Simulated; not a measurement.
# Sb_Zn (+1) in a 72-atom cell of ZnO (P6_3mc)

Aim: the structure, spin and electronic states of Sb_Zn in ZnO (P6_3mc) with charge +1. The model is a cell of 72 host atoms with 1 Zn taken out and 1 Sb put in.

Program: an electronic-structure code. Level of theory: plane-wave PAW DFT, r2SCAN; relaxation and single points of a defect supercell at fixed charge in a uniform background. Results are calculated unless marked as measured.

## 1. The starting structure

The cell holds 72 atoms: 35 Zn, 36 O and 1 Sb. Its edges and angles: a = 9.705 Å, b = 9.705 Å, c = 10.424 Å, α = 90.0°, β = 90.0°, γ = 120.0°. It derives from ZnO (space group P6_3mc). Nearest the centre at fractional (0.444, 0.556, 0.500): Sb38 at 0.00 Å, O11 at 1.97 Å, O43 at 1.97 Å, O35 at 1.97 Å, O40 at 1.98 Å, Zn9 at 3.21 Å, Zn41 at 3.21 Å, Zn13 at 3.21 Å. The cell carries charge +1.

Structure file:

```xyz
72
Lattice="9.7047 0.0000 0.0000 -4.8523 8.4045 0.0000 0.0000 0.0000 10.4244" Properties=species:S:1:pos:R:3 pbc="T T T"
Zn    1.6174    0.9338    2.6083
Zn    0.0000    1.8677    0.0022
O     1.6174    0.9338    4.5862
O     0.0000    1.8677    1.9801
Zn    1.6174    0.9338    7.8205
Zn    0.0000    1.8677    5.2144
O     1.6174    0.9338    9.7984
O     0.0000    1.8677    7.1923
Zn    0.0000    3.7353    2.6083
Zn   -1.6174    4.6692    0.0022
O     0.0000    3.7353    4.5862
O    -1.6174    4.6692    1.9801
Zn    0.0000    3.7353    7.8205
Zn   -1.6174    4.6692    5.2144
O     0.0000    3.7353    9.7984
O    -1.6174    4.6692    7.1923
Zn   -1.6174    6.5368    2.6083
Zn   -3.2349    7.4707    0.0022
O    -1.6174    6.5368    4.5862
O    -3.2349    7.4707    1.9801
Zn   -1.6174    6.5368    7.8205
Zn   -3.2349    7.4707    5.2144
O    -1.6174    6.5368    9.7984
O    -3.2349    7.4707    7.1923
Zn    4.8523    0.9338    2.6083
Zn    3.2349    1.8677    0.0022
O     4.8523    0.9338    4.5862
O     3.2349    1.8677    1.9801
Zn    4.8523    0.9338    7.8205
Zn    3.2349    1.8677    5.2144
O     4.8523    0.9338    9.7984
O     3.2349    1.8677    7.1923
Zn    3.2349    3.7353    2.6083
Zn    1.6174    4.6692    0.0022
O     3.2349    3.7353    4.5862
O     1.6174    4.6692    1.9801
Zn    3.2349    3.7353    7.8205
Sb    1.6174    4.6692    5.2144
O     3.2349    3.7353    9.7984
O     1.6174    4.6692    7.1923
Zn    1.6174    6.5368    2.6083
Zn    0.0000    7.4707    0.0022
O     1.6174    6.5368    4.5862
O     0.0000    7.4707    1.9801
Zn    1.6174    6.5368    7.8205
Zn    0.0000    7.4707    5.2144
O     1.6174    6.5368    9.7984
O     0.0000    7.4707    7.1923
Zn    8.0872    0.9338    2.6083
Zn    6.4698    1.8677    0.0022
O     8.0872    0.9338    4.5862
O     6.4698    1.8677    1.9801
Zn    8.0872    0.9338    7.8205
Zn    6.4698    1.8677    5.2144
O     8.0872    0.9338    9.7984
O     6.4698    1.8677    7.1923
Zn    6.4698    3.7353    2.6083
Zn    4.8523    4.6692    0.0022
O     6.4698    3.7353    4.5862
O     4.8523    4.6692    1.9801
Zn    6.4698    3.7353    7.8205
Zn    4.8523    4.6692    5.2144
O     6.4698    3.7353    9.7984
O     4.8523    4.6692    7.1923
Zn    4.8523    6.5368    2.6083
Zn    3.2349    7.4707    0.0022
O     4.8523    6.5368    4.5862
O     3.2349    7.4707    1.9801
Zn    4.8523    6.5368    7.8205
Zn    3.2349    7.4707    5.2144
O     4.8523    6.5368    9.7984
O     3.2349    7.4707    7.1923
```

Known beforehand: the electronic dielectric constant, (5.30, 5.30, 5.34), and the static one, (10.07, 10.07, 10.93), from a response run on this crystal (DFPT, PBEsol) at that run's own cell.

The cell's shortest repeat is 9.7 Å.

## 2. Relaxing the atoms, r2SCAN

Each atom starts 0.05 Å or so off its site in a random direction: a symmetric start keeps its symmetry, and would miss off-centre moves and Jahn–Teller distortions. Forces are taken at one point at (¼, ¼, ¼). The cell holds 1 electron fewer than the neutral one, with a uniform background that keeps it neutral on the whole.

File qp1.relax/input.yaml:

```yaml
crystal:
  lattice:
    - [3.23489549, 0.0, 0.0]
    - [-1.61744775, 2.80150168, 0.0]
    - [0.0, 0.0, 5.2122085]
  atoms:
    - { symbol: Zn, position: [0.66666667, 0.33333333, 0.50041752] }
    - { symbol: Zn, position: [0.33333333, 0.66666667, 0.00041752] }
    - { symbol: O, position: [0.66666667, 0.33333333, 0.87989248] }
    - { symbol: O, position: [0.33333333, 0.66666667, 0.37989248] }
  supercell: [3, 3, 2]
  defects: [{ substitution: { at: 37, symbol: Sb } }]
total_charge: 1
basis:
  ecutwfc: 500
  xc_grid: 2
hamiltonian:
  xc: r2scan
  pseudopotentials: { kind: paw, paw: { folder: soft_1 } }
kpoints:
  mp_grid: { grid: [1, 1, 1], shift: [0.25, 0.25, 0.25] }
scf:
  occupations: { method: fixed }
  max_iter: 100
output:
  forces: true
  charged_corrections: { epsilon: [5.3, 5.3, 5.34], static_epsilon: [10.07, 10.07, 10.93] }
relax:
  f_tol: 0.02
  max_steps: 80
  random_displacement: { amplitude: 0.05, seed: 5817 }
checkpoint:
  write: "../qp1.relax.run"
  compress: false
  write_wavefunctions: true
  write_every: 100000
```

Started as:

```
$ dft run input.yaml --threads 4 --pin off --max-ram 15073MiB --backend cpu --events-out ev --progress --plain --runs-dir out
```

Numbers of over 12 decimals in the logs are rounded to 6 here.

What it wrote:

```text
[... repeated set-up lines and file paths are left out, and long positions are rounded to six places ...]
Engine: dft, aarch64-unknown-linux-gnu
Pseudopotentials: kind: paw
Pseudopotential: Zn, paw, valence charge 12, recommended cutoff 500 eV (meta_gga), soft_1/Zn.paw
Pseudopotential: O, paw, valence charge 6, recommended cutoff 500 eV (meta_gga), soft_1/O.paw
Pseudopotential: Sb, paw, valence charge 15, recommended cutoff 500 eV (meta_gga), soft_1/Sb.paw
Functional definition: r2SCAN
  parameter k0 = 0.174
  parameter k1 = 0.065
  parameter a1 = 4.9479
  exchange = r2scan_x(k0 = k0, k1 = k1, a1 = a1)
  correlation = r2scan_c
Crystal: 72 atoms, lattice volume = 850.248 Å³
Basis set: ecut = 500 eV, 21561 PW (Γ), exchange–correlation on 144×144×160 points (8 copies of the dense FFT grid, shifted against one another)
Bands: 397, of which v1, the nominal top of the filled ones, is band 325 counted from 1 (324 counted from 0)
Symmetry: 1 space group operations
k-points: 1
Non-local potential: Zn, projectors of the file, l = 0: 2, l = 1: 2, l = 2: 3, l = 3: 1
Non-local potential: O, projectors of the file, l = 0: 2, l = 1: 2, l = 2: 1
Non-local potential: Sb, projectors of the file, l = 0: 2, l = 1: 2, l = 2: 2, l = 3: 1
PAW form: soft (Blöchl's): semilocal exchange-correlation on the pseudo side does not see the compensation charge
PAW frozen core: Zn, regenerated for the run's functional (the file was generated under x = pbe(κ = 0.804, μ = 0.219515), c = pbe(β = 0.066725))
PAW frozen core: O, regenerated for the run's functional (the file was generated under x = pbe(κ = 0.804, μ = 0.219515), c = pbe(β = 0.066725))
PAW frozen core: Sb, regenerated for the run's functional (the file was generated under x = pbe(κ = 0.804, μ = 0.219515), c = pbe(β = 0.066725))
PAW one-centre angular grid: Zn, 590 points (default); XC on 160 Gauss nodes
PAW one-centre angular grid: O, 302 points (default); XC on 160 Gauss nodes
PAW one-centre angular grid: Sb, 590 points (default); XC on 160 Gauss nodes
Initial density: superposition of atomic densities (chi_scale 0.1, normalization cell, long waves kept (reshape's long-wave potential 0.07 eV rms))
Initial wavefunctions: pseudopotential atomic-orbital guess
Functional: x = r2scan, c = r2scan; τ floored in thin density (d = 2e-4 eV/Å³)
SCF iter   1: F=—  HF=-143417.591318 eV  |F-HF|=—  |Δ(HF+E_count)|=         —  Δρ=1.30e-1  dr2=8.10e1  dr2_τ=1.69e0  ethr=3.10e-3  ⟨swp⟩=5.0  Hψ=1447  notcnv=0  defer=69
preconditioner: auto → Resta (q_TF=auto, 2.609 Å⁻¹)  ε∞=5.5  [insulator: Δε(μ)=0.870 eV  Ē_g=15.281 eV  n_scr=242 (ndim 8)  ℏωp=32.5 eV  f_vac=0.000  ε∞_Penn≈5.5]
SCF iter   2: F=—  HF=-143396.658333 eV  |F-HF|=—  |Δ(HF+E_count)|=    2.09e1  Δρ=3.16e-2  dr2=7.83e0  dr2_τ=3.59e-1  ethr=3.10e-3  ⟨swp⟩=3.0  Hψ=726  notcnv=0  defer=69
SCF iter   3: F=—  HF=-143395.446318 eV  |F-HF|=—  |Δ(HF+E_count)|=    1.21e0  Δρ=2.17e-2  dr2=3.46e0  dr2_τ=7.54e-2  ethr=1.20e-3  ⟨swp⟩=2.0  Hψ=755  notcnv=0  defer=69
SCF iter   4: F=—  HF=-143395.409538 eV  |F-HF|=—  |Δ(HF+E_count)|=   3.68e-2  Δρ=8.87e-3  dr2=3.29e-1  dr2_τ=1.12e-2  ethr=5.33e-4  ⟨swp⟩=3.0  Hψ=620  notcnv=0  defer=69
SCF iter   5: F=—  HF=-143395.657541 eV  |F-HF|=—  |Δ(HF+E_count)|=   2.48e-1  Δρ=3.78e-3  dr2=9.18e-2  dr2_τ=4.67e-3  ethr=5.06e-5  ⟨swp⟩=3.0  Hψ=764  notcnv=0  defer=70
SCF iter   6: F=—  HF=-143395.632906 eV  |F-HF|=—  |Δ(HF+E_count)|=   2.46e-2  Δρ=1.49e-3  dr2=9.58e-3  dr2_τ=2.87e-4  ethr=1.41e-5  ⟨swp⟩=2.0  Hψ=656  notcnv=0  defer=70
SCF iter   7: F=—  HF=-143395.636307 eV  |F-HF|=—  |Δ(HF+E_count)|=   3.40e-3  Δρ=4.10e-4  dr2=9.07e-4  dr2_τ=3.46e-5  ethr=1.47e-6  ⟨swp⟩=2.0  Hψ=724  notcnv=0  defer=70
SCF iter   8: F=—  HF=-143395.636897 eV  |F-HF|=—  |Δ(HF+E_count)|=   5.90e-4  Δρ=3.07e-4  dr2=4.38e-4  dr2_τ=2.44e-5  ethr=1.39e-7  ⟨swp⟩=2.0  Hψ=659  notcnv=0  defer=70
SCF iter   9: F=—  HF=-143395.636686 eV  |F-HF|=—  |Δ(HF+E_count)|=   2.11e-4  Δρ=7.07e-5  dr2=2.59e-5  dr2_τ=1.92e-6  ethr=6.74e-8  ⟨swp⟩=2.0  Hψ=654  notcnv=0  defer=70
SCF iter  10: F=-143395.636688 eV  HF=-143395.636691 eV  |F-HF|=2.86e-6  |Δ(HF+E_count)|=   4.65e-6  Δρ=3.03e-5  dr2=6.75e-6  dr2_τ=5.58e-7  ethr=1.54e-9  ⟨swp⟩=4.0  Hψ=1371  notcnv=0
SCF 1 converged in 10 iterations: F = -143395.636688 eV  dr2 = 6.75e-6
  greatest PAW one-centre occupation: 0.996 electrons in one spin orbital (limit 2), on the Sb atom at site 37 (counted from 0), in its partial waves of l = 2
relax step   1: F+E_penalty+E_count = -143395.63668783 eV  Δ(F+E_penalty+E_count) = +0.000e0 eV  max|allowed force component| = 1.470e0 eV/Å  Δτ_max = 0.0000 Å  (10 SCF iters, dr2 threshold 1.00e-5 eV, accepted)
[... the SCF cycles and remarks between the steps are left out from here to the last step ...]
relax step   2: F+E_penalty+E_count = -143397.07810856 eV  Δ(F+E_penalty+E_count) = -1.441e0 eV  max|allowed force component| = 7.120e-1 eV/Å  Δτ_max = 0.0945 Å  (7 SCF iters, dr2 threshold 1.00e-4 eV, accepted)
relax step   3: F+E_penalty+E_count = -143397.65794312 eV  Δ(F+E_penalty+E_count) = -5.798e-1 eV  max|allowed force component| = 5.366e-1 eV/Å  Δτ_max = 0.2000 Å  (7 SCF iters, dr2 threshold 3.17e-5 eV, accepted)
relax step   4: F+E_penalty+E_count = -143397.70005077 eV  Δ(F+E_penalty+E_count) = -4.211e-2 eV  max|allowed force component| = 3.682e-1 eV/Å  Δτ_max = 0.1727 Å  (7 SCF iters, dr2 threshold 6.75e-5 eV, accepted)
relax step   5: F+E_penalty+E_count = -143397.68285288 eV  Δ(F+E_penalty+E_count) = +1.720e-2 eV  max|allowed force component| = 3.761e-1 eV/Å  Δτ_max = 0.1429 Å  (6 SCF iters, dr2 threshold 6.38e-5 eV, rejected (line search))
relax step   6: F+E_penalty+E_count = -143397.71618447 eV  Δ(F+E_penalty+E_count) = -1.613e-2 eV  max|allowed force component| = 5.237e-2 eV/Å  Δτ_max = 0.0440 Å  (9 SCF iters, accepted)
relax step   7: F+E_penalty+E_count = -143397.71666649 eV  Δ(F+E_penalty+E_count) = -4.820e-4 eV  max|allowed force component| = 6.389e-2 eV/Å  Δτ_max = 0.0352 Å  (8 SCF iters, accepted)
relax step   8: F+E_penalty+E_count = -143397.71710583 eV  Δ(F+E_penalty+E_count) = -4.393e-4 eV  max|allowed force component| = 4.913e-2 eV/Å  Δτ_max = 0.0168 Å  (7 SCF iters, accepted)
relax step   9: F+E_penalty+E_count = -143397.71759110 eV  Δ(F+E_penalty+E_count) = -4.853e-4 eV  max|allowed force component| = 9.896e-3 eV/Å  Δτ_max = 0.0161 Å  (6 SCF iters, dr2 threshold 1.43e-6 eV, accepted)
iter 1 solved again at ethr=1.17e-10 eV; its pass at ethr=3.10e-3 eV (dr2=7.60e-7 eV) is discarded
SCF iter   1: F=—  HF=-143397.717592 eV  |F-HF|=—  |Δ(HF+E_count)|=         —  Δρ=1.17e-5  dr2=7.60e-7  dr2_τ=4.11e-8  ethr=1.17e-10  ⟨swp⟩=1.0  Hψ=1008  notcnv=0  defer=63
SCF iter   2: F=—  HF=-143397.717592 eV  |F-HF|=—  |Δ(HF+E_count)|=   2.61e-7  Δρ=3.71e-6  dr2=1.06e-7  dr2_τ=9.17e-9  ethr=1.17e-10  ⟨swp⟩=2.0  Hψ=654  notcnv=0  defer=63
SCF iter   3: F=-143397.717592 eV  HF=-143397.717592 eV  |F-HF|=1.63e-9  |Δ(HF+E_count)|=   1.11e-8  Δρ=1.95e-6  dr2=4.62e-8  dr2_τ=7.39e-10  ethr=1.54e-11  ⟨swp⟩=4.0  Hψ=1335  notcnv=0
SCF 10 converged in 3 iterations: F = -143397.717592 eV  dr2 = 4.62e-8
relax step  10: F+E_penalty+E_count = -143397.71759181 eV  Δ(F+E_penalty+E_count) = -7.091e-7 eV  max|allowed force component| = 9.908e-3 eV/Å  Δτ_max = 0.0000 Å  (3 SCF iters, accepted)
NSCF: frozen V_eff on 1 k-points
the band table was solved once a step of the walk had ended and its energy, with any forces and stress, was formed, with the checks that follow a solve (1487 applications of the Hamiltonian). They found nothing against the state; [...]
iter 1 solved again at ethr=7.12e-12 eV; its pass at ethr=3.10e-3 eV (dr2=4.63e-8 eV) is discarded
SCF iter   1: F=—  HF=-143397.717592 eV  |F-HF|=—  |Δ(HF+E_count)|=         —  Δρ=1.95e-6  dr2=4.62e-8  dr2_τ=7.39e-10  ethr=7.12e-12  ⟨swp⟩=1.0  Hψ=1103  notcnv=0
SCF iter   2: F=-143397.717592 eV  HF=-143397.717592 eV  |F-HF|=8.15e-10  |Δ(HF+E_count)|=   5.97e-9  Δρ=1.32e-6  dr2=2.31e-8  dr2_τ=3.29e-10  ethr=7.11e-12  ⟨swp⟩=4.0  Hψ=1052  notcnv=0
SCF 11 converged in 2 iterations: F = -143397.717592 eV  dr2 = 2.31e-8
NSCF: frozen V_eff on 1 k-points
the band table was solved once a step of the walk had ended and its energy, with any forces and stress, was formed, with the checks that follow a solve (1123 applications of the Hamiltonian). They found nothing against the state; [...]
SCF converged after 2 iterations
Free energy (F): -143397.717592 eV
Harris-Foulkes:  -143397.717592 eV  (|F-HF|=8.15e-10)
Internal energy: -143397.717592 eV  (E = F + TS)
E sigma→0 (E₀):  -143397.717592 eV
Fermi energy:    7.850833 eV
--- Per-component energies (eV) ---
  E_band       = 766.267165
  E_kinetic    = 11352.696681
  E_local      = -79281.867003  (includes V_loc(G=0)·N_el)
  E_nonlocal   = 31363.110901
  E_hartree    = 29955.403473
  E_xc         = -5062.389566
  E_vxc        = -5524.986766  (∫ρ·V_xc dr)
  E_paw        = -77645.098560  (= ΣΔE_a)
  E_vpaw       = -17379.227776  (= ΣTr[D̂ρ^β])
  E_aug_tail   = 0.011610  (compensation charges beyond the density's cutoff)
  E_vtau       = 325.722775  (kinetic-family band-sum trace: ∫τ·v_τ [+ j·A + Jᵃ·Aᵃ] dr)
  E_ewald      = -54072.549714
  E_core_change = -7.035414  (= ΣΔE_core)
  E_smearing   = -0.000000  (= −TS)
  E_closure    = -0.000000  (closes the sum)
  E_deformation_potential = 14.385790  (in the stress; not in F)
  Σ components = -143397.717592   (vs F -143397.717592, Δ=0.00e0)
--- Forces (eV/Å), atoms counted from 1 ---
  atom   1  Zn     0.00147866    -0.00156813    -0.00295966
  atom   2  Zn     0.00050542     0.00080671    -0.00207832
  [... 6 atoms left out ...]
  atom   9  Zn    -0.00131403    -0.00130009    -0.00411625
  [... 1 atom left out ...]
  atom  11  O      0.00190351    -0.00245277     0.00141597
  [... 1 atom left out ...]
  atom  13  Zn    -0.00152481    -0.00150174     0.00546361
  [... 19 atoms left out ...]
  atom  33  Zn     0.00181734    -0.00020856    -0.00313932
  [... 1 atom left out ...]
  atom  35  O      0.00420991     0.00041888     0.00198601
  [... 2 atoms left out ...]
  atom  38  Sb    -0.00238266    -0.00297357    -0.00126935
  [... 1 atom left out ...]
  atom  40  O     -0.00184431     0.00329218    -0.00333255
  atom  41  Zn     0.00009354    -0.00026558    -0.00208460
  [... 1 atom left out ...]
  atom  43  O     -0.00047985     0.00176877    -0.00042010
  [... 1 atom left out ...]
  atom  45  Zn     0.00005015     0.00186960     0.00510192
  [... 27 atoms left out ...]
  max |Σ_I F_I| component: 9.33e-3 eV/Å
--- Charged-cell corrections in eV (Makov–Payne, q = +1.000 e, ε = [10.070, 10.070, 10.930]) ---
  F (periodic)     = -143397.717592  (uncorrected; the corrections below are reported, never added to it)
  E_corr1          = +0.209311  (monopole, q²α_M/2ε̄L, of the cell on which ε is isotropic)
  F Makov-Payne    = -143397.508281  (F + E_corr1; no measured alignment; for a localised charge, not one spread in a band: unchecked)
  no potential alignment in this run, which stands beside a crystal: run the host's input off dft write-host-input, and read the two finished runs by dft place-levels (neither reads a slab, a wire or a sheet, whose cell leaves a vacuum)
--- Band table (eV) ---
  k-point 0: bands = ["-22.3483", "-22.3293", "-22.3196", "-22.2712", [... 389 left out ...] "17.7757", "17.8424", "17.9335", "18.0454"]
--- Relaxed structure (10 steps of the walk, 9 accepted, 0 SCFs on fresh bases) ---
  F+E_penalty+E_count = -143397.71759181 eV   max|allowed force component| = 9.908e-3 eV/Å
  atoms:
    - { symbol: Zn, position: [0.222637, 0.111525, 0.250148] }
    - { symbol: Zn, position: [0.109438, 0.220062, 0.000130] }
    [... 6 atoms left out ...]
    - { symbol: Zn, position: [0.216898, 0.442620, 0.235115] }
    [... 1 atom left out ...]
    - { symbol: O, position: [0.207549, 0.442310, 0.427493] }
    [... 1 atom left out ...]
    - { symbol: Zn, position: [0.216541, 0.445119, 0.760480] }
    [... 19 atoms left out ...]
    - { symbol: Zn, position: [0.559807, 0.442150, 0.234192] }
    [... 1 atom left out ...]
    - { symbol: O, position: [0.569057, 0.440358, 0.425565] }
    [... 2 atoms left out ...]
    - { symbol: Sb, position: [0.432436, 0.529716, 0.511595] }
    [... 1 atom left out ...]
    - { symbol: O, position: [0.448916, 0.567267, 0.721378] }
    - { symbol: Zn, position: [0.553895, 0.774348, 0.243959] }
    [... 1 atom left out ...]
    - { symbol: O, position: [0.544981, 0.757749, 0.443919] }
    [... 1 atom left out ...]
    - { symbol: Zn, position: [0.563538, 0.794733, 0.762977] }
    [... 27 atoms left out ...]
```

Elapsed: 4.8 min, on 4 threads of Arm Neoverse V2, shared host; peak memory 2.9 GiB.

Relaxation path:

```csv
step,energy less that of the first step (eV),largest force component (eV/Å)
1,0.0000,1.4703
2,-1.4414,0.7120
3,-2.0213,0.5366
4,-2.0634,0.3682
5,-2.0462,0.3761
6,-2.0795,0.0524
7,-2.0800,0.0639
8,-2.0804,0.0491
9,-2.0809,0.0099
10,-2.0809,0.0099
```

Relaxation step 5 was tried and not accepted.

The atoms that moved most (Å, from the sites as typed, ahead of the random displacement, the mean shift of all atoms taken out):

```csv
atom,dx,dy,dz,length
O40,-0.011,0.093,0.322,0.335
Sb38,0.011,-0.222,0.113,0.250
O35,0.153,-0.039,-0.156,0.222
O11,-0.130,-0.023,-0.136,0.189
Zn45,-0.003,0.137,0.127,0.187
Zn33,0.054,-0.024,-0.173,0.183
O43,-0.003,-0.173,0.036,0.177
Zn9,-0.041,-0.020,-0.163,0.169
```

The largest force component ends at 0.0099 eV/Å, within the tolerance of 0.02 eV/Å. The energy fell by 2.08 eV, counted from the randomly displaced start.

Neighbours of Sb38 at the end:

```csv
atom,distance (Å)
O43,2.042
O11,2.098
O35,2.113
O40,2.210
Zn30,3.111
Zn6,3.117
Zn37,3.150
Zn13,3.174
```

(Part 1 of 2 ends here.)

[Logs are printed without paths, hosts, clocks, repeated set-up lines and the standing remarks that a program may print on its own settings, such as how far it seeks lower states.]

[Hosts, paths, dates, database ids (printed as entryN), source tags and the programs' standing remarks are cut or masked in the printed files.]

[A defect's name tells the site on which it was built; relaxed atoms can leave that site.]

[For some hosts the program warned that the k-mesh of the response run may be too coarse for force constants and the static dielectric constant; such warnings are not shown here.]
